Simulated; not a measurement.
# GdB2Rh3: which magnetic order is lowest

A self-consistent run ends on one state, which hangs on the start. Several orders of GdB2Rh3 are therefore started and their energies compared.

Program: an electronic-structure code. Level of theory: PBEsol with U = 6 eV on Gd f; plane-wave spin-polarised DFT, collinear, default PAW files, self-consistent single point. Results are calculated unless marked as measured.

This is a report of a sequence of runs, with most program output left out.

## (1) The starting structure

It takes space group P6/mmm (No. 191, hexagonal). The conventional cell has a = 5.403 Å, b = 5.403 Å, c = 3.112 Å, α = 90.00°, β = 90.00°, γ = 120.00°. Gd has 2 Gd at 3.11 Å and 12 Rh at 3.12 Å and 6 B at 3.12 Å nearest. B has 6 Rh at 2.20 Å and 5 B at 3.11 to 3.12 Å and 3 Gd at 3.12 Å nearest. Rh has 4 B at 2.20 Å and 6 Rh at 2.70 to 3.11 Å and 4 Gd at 3.12 Å nearest. Farther neighbours are not listed.

Structure file:

```cif
data_structure
_symmetry_space_group_name_H-M 'P6/mmm'
_symmetry_Int_Tables_number 191
_cell_length_a 5.4030
_cell_length_b 5.4030
_cell_length_c 3.1120
_cell_angle_alpha 90.000
_cell_angle_beta 90.000
_cell_angle_gamma 120.000
_cell_volume 78.68
loop_
_atom_site_label
_atom_site_type_symbol
_atom_site_symmetry_multiplicity
_atom_site_Wyckoff_symbol
_atom_site_fract_x
_atom_site_fract_y
_atom_site_fract_z
_atom_site_occupancy
Gd1 Gd 1 a 0.00000 0.00000 0.00000 1
B1 B 2 c 0.33333 0.66667 0.00000 1
Rh1 Rh 3 g 0.50000 0.00000 0.50000 1
```

## (2) Order 1, typed as ferro +

The first start has every moment pointing the same way.

input.yaml

```yaml
crystal:
  lattice:
    - [5.403, 0.0, 0.0]
    - [-2.7015, 4.6791352566, 0.0]
    - [0.0, 0.0, 3.112]
  atoms:
    - { symbol: Gd, position: [0.0, 0.0, 0.0], spin: 7.0 }
    - { symbol: B, position: [0.3333333333, 0.6666666667, 0.0] }
    - { symbol: B, position: [0.6666666667, 0.3333333333, 0.0] }
    - { symbol: Rh, position: [0.5, 0.0, 0.5] }
    - { symbol: Rh, position: [0.5, 0.5, 0.5] }
    - { symbol: Rh, position: [0.0, 0.5, 0.5] }
magnetization:
  spin_polarized: true
kpoints:
  mp_grid: { grid: [10, 10, 14] }
hamiltonian:
  xc: pbesol
  hubbard:
    sites: [{ species: Gd, l: f, u_eff: 6.0 }]
    projectors: ortho-atomic
scf:
  occupations: { method: fermi_dirac, width: 0.15 }
  lower_state_search: "off"
checkpoint:
  write: ground.run
  compress: false
  write_wavefunctions: false
  write_every: 100000
output:
  write_density: true
  write_potential: true
  elf: true
  volumetric_format: npy
```

Started as:

```bash
> dft run input.yaml --threads 8 --pin off --max-ram 15360MiB --backend cpu --events-out ev --progress --plain --runs-dir out
```

The job ended after 21 s (8 threads of Intel Xeon at 2.70GHz, shared host; peak memory 1.1 GiB; 2.2 min of CPU time).

Site moment by atom:

```
atom  site moment (μB)
 Gd1              7.13
  B2             -0.01
  B3             -0.01
 Rh4             -0.03
 Rh5             -0.03
 Rh6             -0.03
```

The run ends ferromagnetic, with moments up to 7.13 μB.

Spin density in the ab plane at fractional z = 0.000, with atoms of Gd and B within 0.2 Å of it.

Values in e/Å³, 14 rows by 15 columns, each cell a mean:
```
 8  2  0  0  0  0  0  0  0  0  0  0  0  3 10
 1  0  0  0  0  0  0  0  0  0  0  0  0  1  3
 0  0  0  0  0  0  0  0  0  0  0  0  0  0  0
 0  0  0  0  0  0  0  0  0  0  0  0  0  0  0
 0  0  0  0  0  0  0  0  0  0  0  0  0  0  0
 0  0  0  0  0  0  0  0  0  0  0  0  0  0  0
 0  0  0  0  0  0  0  0  0  0  0  0  0  0  0
 0  0  0  0  0  0  0  0  0  0  0  0  0  0  0
 0  0  0  0  0  0  0  0  0  0  0  0  0  0  0
 0  0  0  0  0  0  0  0  0  0  0  0  0  0  0
 0  0  0  0  0  0  0  0  0  0  0  0  0  0  0
 0  1  0  0  0  0  0  0  0  0  0  0  0  0  0
 6  5  1  0  0  0  0  0  0  0  0  0  0  0  2
14  7  1  0  0  0  0  0  0  0  0  0  0  2  8
```
Columns run along a (5.4 Å), rows up along b (5.4 Å). Atoms in or near the plane, at fractional coordinates: Gd at (0.00, 0.00), B at (0.33, 0.67), B at (0.67, 0.33).

Valence density in the ab plane at fractional z = 0.000, with atoms of Gd and B within 0.2 Å of it. It is the smooth field of the valence electrons, not physical close to the nuclei.

Ten steps, logarithmic in the rise over the least value, from '_' (0 e/Å³) to '@' (13 e/Å³), each cell a mean:
```
@@##==..____......____..++%%@@
**==..____..::::..____::++####
::______::::--::..____..--====
____..::------::..________..__
____::--::::--::..____________
....::------::....____________
....::::::::........::::::....
................::::----::::..
______________..::--::--::....
______________::--::::--::..__
..::::..______::------::..____
++**++--______..::::..____..--
%%%%**--______......____..==##
@@@@**::______....______--##@@
```
Columns run along a (5.4 Å), rows up along b (5.4 Å). Atoms in or near the plane, at fractional coordinates: Gd at (0.00, 0.00), B at (0.33, 0.67), B at (0.67, 0.33).

ELF in the ab plane at fractional z = 0.000, with atoms of Gd and B within 0.2 Å of it. It is the smooth field of the valence electrons, not physical close to the nuclei.

Ten even steps from '_' (0.02) to '@' (0.83), each cell a mean:
```
##@@++....--------::....##@@**
@@++....--++****++::__::##@@@@
--....==******##++--__..==##**
__::==**==..::**++--..____..__
::--**++____--##==::::........
--==##++::--##++------====----
--==******##++----++******++--
--==++++++==----++##++++##**--
::::::::::::--++##--__::##++--
..______..::==**++____==**==::
..----..__..==**++==++**==..__
%%@@%%==__..==**####**==....==
@@@@@@++__..--==++==--....++@@
::%%@@--__::------::..__==@@##
```
Columns run along a (5.4 Å), rows up along b (5.4 Å). Atoms in or near the plane, at fractional coordinates: Gd at (0.00, 0.00), B at (0.33, 0.67), B at (0.67, 0.33).

## (3) Start 2: antiferro q=(0,1/2,1/2) +−

Wavevectors q are in fractions of the reciprocal vectors of the first cell as typed.

Now an order with opposed moments, at the same cutoff and smearing.

The cell is doubled to 12 atoms to hold this order.

input.yaml, the sections that differ from step 2:

```yaml
crystal:
  lattice:
    - [5.403, 0.0, 0.0]
    - [-5.403, 9.3582705132, 0.0]
    - [-2.7015, 4.6791352566, 3.112]
  atoms:
    - { symbol: Gd, position: [0.0, 0.0, 0.0], spin: 7.0 }
    - { symbol: Gd, position: [0.0, 0.5, 0.0], spin: -7.0 }
    - { symbol: B, position: [0.3333333333, 0.3333333334, 0.0] }
    - { symbol: B, position: [0.3333333333, 0.8333333333, 0.0] }
    - { symbol: B, position: [0.6666666667, 0.1666666666, 0.0] }
    - { symbol: B, position: [0.6666666667, 0.6666666666, 0.0] }
    - { symbol: Rh, position: [0.5, 0.75, 0.5] }
    - { symbol: Rh, position: [0.5, 0.25, 0.5] }
    - { symbol: Rh, position: [0.5, 0.0, 0.5] }
    - { symbol: Rh, position: [0.5, 0.5, 0.5] }
    - { symbol: Rh, position: [0.0, 0.0, 0.5] }
    - { symbol: Rh, position: [0.0, 0.5, 0.5] }
kpoints:
  mp_grid: { grid: [9, 9, 18] }
# magnetization, hamiltonian, scf, checkpoint: as in step 2
# output: removed
```

Elapsed: 3.7 min, on 8 threads; peak memory 6.1 GiB; 25 min of CPU time.

Site moment by atom:

```
atom  site moment (μB)
 Gd1              7.06
 Gd2             -7.06
  B3              0.00
  B4              0.00
  B5              0.00
  B6              0.00
 Rh7              0.00
 Rh8              0.00
 Rh9              0.00
Rh10              0.00
Rh11              0.00
Rh12              0.00
```

The run ends antiferromagnetic, with moments up to 7.06 μB, 3.86 meV an atom above the first run in free energy.

## (4) Order 3, typed as antiferro q=(0,1/2,0) +−

A self-consistent run from these starting moments shows which magnetic state they lead to.

The cell is doubled to 12 atoms to hold this order.

This run holds the same structure in another cell (c 6.235 → 3.112 Å, α 29.9 → 90.0°, β 115.7 → 90.0°).

input.yaml, the sections that differ from step 3:

```yaml
crystal:
  lattice:
    - [5.403, 0.0, 0.0]
    - [-5.403, 9.3582705132, 0.0]
    - [0.0, 0.0, 3.112]
  atoms:
    - { symbol: Gd, position: [0.0, 0.0, 0.0], spin: 7.0 }
    - { symbol: Gd, position: [0.0, 0.5, 0.0], spin: -7.0 }
    - { symbol: B, position: [0.3333333333, 0.3333333334, 0.0] }
    - { symbol: B, position: [0.3333333333, 0.8333333333, 0.0] }
    - { symbol: B, position: [0.6666666667, 0.1666666666, 0.0] }
    - { symbol: B, position: [0.6666666667, 0.6666666666, 0.0] }
    - { symbol: Rh, position: [0.5, 0.0, 0.5] }
    - { symbol: Rh, position: [0.5, 0.5, 0.5] }
    - { symbol: Rh, position: [0.5, 0.25, 0.5] }
    - { symbol: Rh, position: [0.5, 0.75, 0.5] }
    - { symbol: Rh, position: [0.0, 0.25, 0.5] }
    - { symbol: Rh, position: [0.0, 0.75, 0.5] }
kpoints:
  mp_grid: { grid: [10, 5, 14] }
# magnetization, hamiltonian, scf, checkpoint: as in step 3
```

The job ended after 1.7 min (8 threads; peak memory 3.9 GiB; 13 min of CPU time).

Site moment by atom:

```
atom  site moment (μB)
 Gd1              7.12
 Gd2             -7.12
  B3              0.00
  B4              0.00
  B5              0.00
  B6              0.00
 Rh7             -0.02
 Rh8              0.02
 Rh9              0.00
Rh10              0.00
Rh11              0.00
Rh12              0.00
```

The run ends antiferromagnetic, with moments up to 7.12 μB, 0.880 meV an atom above the first run in free energy.

## (5) Start 4: antiferro q=(0,0,1/2) +−

The density is converged from the given moments; the state reached depends on that start.

The cell is doubled to 12 atoms to hold this order.

This run holds the same structure in another cell (b 10.806 → 5.403 Å, c 3.112 → 6.224 Å).

input.yaml, the sections that differ from step 4:

```yaml
crystal:
  lattice:
    - [5.403, 0.0, 0.0]
    - [-2.7015, 4.6791352566, 0.0]
    - [0.0, 0.0, 6.224]
  atoms:
    - { symbol: Gd, position: [0.0, 0.0, 0.0], spin: 7.0 }
    - { symbol: Gd, position: [0.0, 0.0, 0.5], spin: -7.0 }
    - { symbol: B, position: [0.3333333333, 0.6666666667, 0.0] }
    - { symbol: B, position: [0.3333333333, 0.6666666667, 0.5] }
    - { symbol: B, position: [0.6666666667, 0.3333333333, 0.0] }
    - { symbol: B, position: [0.6666666667, 0.3333333333, 0.5] }
    - { symbol: Rh, position: [0.5, 0.0, 0.25] }
    - { symbol: Rh, position: [0.5, 0.0, 0.75] }
    - { symbol: Rh, position: [0.5, 0.5, 0.25] }
    - { symbol: Rh, position: [0.5, 0.5, 0.75] }
    - { symbol: Rh, position: [0.0, 0.5, 0.25] }
    - { symbol: Rh, position: [0.0, 0.5, 0.75] }
kpoints:
  mp_grid: { grid: [10, 10, 7] }
# magnetization, hamiltonian, scf, checkpoint: as in step 4
```

The job ended after 45 s (8 threads; peak memory 2.1 GiB).

The run ends antiferromagnetic, with moments up to 7.06 μB, 3.94 meV an atom above the first run in free energy.

## (6) The states side by side

Lowest of the starts tried; no proof of the ground state. Ranking, by row:

```
               typed order        final state  order kept  energy over the lowest (meV an atom)  energy (meV a magnetic atom)  largest moment (μB)  net moment (μB a cell)  atoms
                   ferro +      ferromagnetic         yes                                     0                             0                7.135                   7.175      6
  antiferro q=(0,1/2,0) +-  antiferromagnetic         yes                                  0.88                         5.281                7.117                       0     12
antiferro q=(0,1/2,1/2) +-  antiferromagnetic         yes                                 3.862                         23.17                7.058                       0     12
  antiferro q=(0,0,1/2) +-  antiferromagnetic         yes                                 3.939                         23.63                7.056                       0     12
```

## (7) Check by the couplings

Couplings from a run on the lowest state (constrained moments), the nearest shells, then any above a tenth of the largest J:

```
 pair  distance (Å)  mean J (meV)  range within the shell (meV)
Gd–Gd          3.11          4.28                             0
Gd–Gd          5.40         0.273                             0
Gd–Gd          6.22          1.03                             0
Gd–Gd          6.24         0.190                             0
Gd–Gd          8.24       -4.7e-4                             0
Gd–Gd          9.34         0.276                             0
Gd–Gd          9.36        0.0157                             0
Gd–Gd          9.86       0.00741                             0
```

With E = −Σ J e·e over ordered pairs, summed pair by pair out to 10.81 Å, the orders cost (meV a magnetic atom):

```
               typed order  self-consistent  from the couplings
                   ferro +              0.0                 0.0
  antiferro q=(0,1/2,0) +-              5.3                 5.5
antiferro q=(0,1/2,1/2) +-             23.2                22.1
  antiferro q=(0,0,1/2) +-             23.6                23.0
```

## (8) Outcome

* lowest state found: ferromagnetic (typed ferro +)
* largest site moment in that state: 7.13 μB
* net moment a cell in that state: 7.18 μB
* next state: antiferromagnetic, 5.28 meV a magnetic atom higher

Of the runs that finished, the ferromagnetic state from the start «ferro +» lies lowest, with moments up to 7.13 μB, 5.3 meV a magnetic atom below the next, an antiferromagnetic state. The moments on Gd change by no more than 2 % between the orders, so they keep their size. The couplings rank the orders as the self-consistent runs do; the largest miss is 1.06 meV, on an order at 23.2 meV. These are free energies at a smearing of 0.15 eV; extrapolated to zero width the step to the next state is 6.08 meV a magnetic atom.

Caveats: The k meshes of the cells are not all equivalent, which blurs small differences. Only free energies at a smearing of 0.15 eV are compared; with states at the Fermi level the differences shift at zero width. Only 4 distinct collinear end states were compared; further patterns, canted and longer-period orders are not in the ranking. The cell is a database entry; whether it is the phase that this substance takes at low temperature was not checked, so the results belong to this structure alone. The program's own search for lower states was off in the run that this rests on. The 4f shell is half filled, so it carries no orbital moment to first order.

[Logs and program files are shortened in this print: banners, set-up blocks, solver, clock and traceback lines can be left out without a mark of their own.]

[Logs are printed without paths, hosts, clocks, repeated set-up lines and the standing remarks that a program may print on its own settings, such as how far it seeks lower states.]

[Hosts, paths, dates, database ids (printed as entryN), source tags and the programs' standing remarks are cut or masked in the printed files.]

[Where a cell is said to come from a database of computed structures, the database is the Materials Project.]
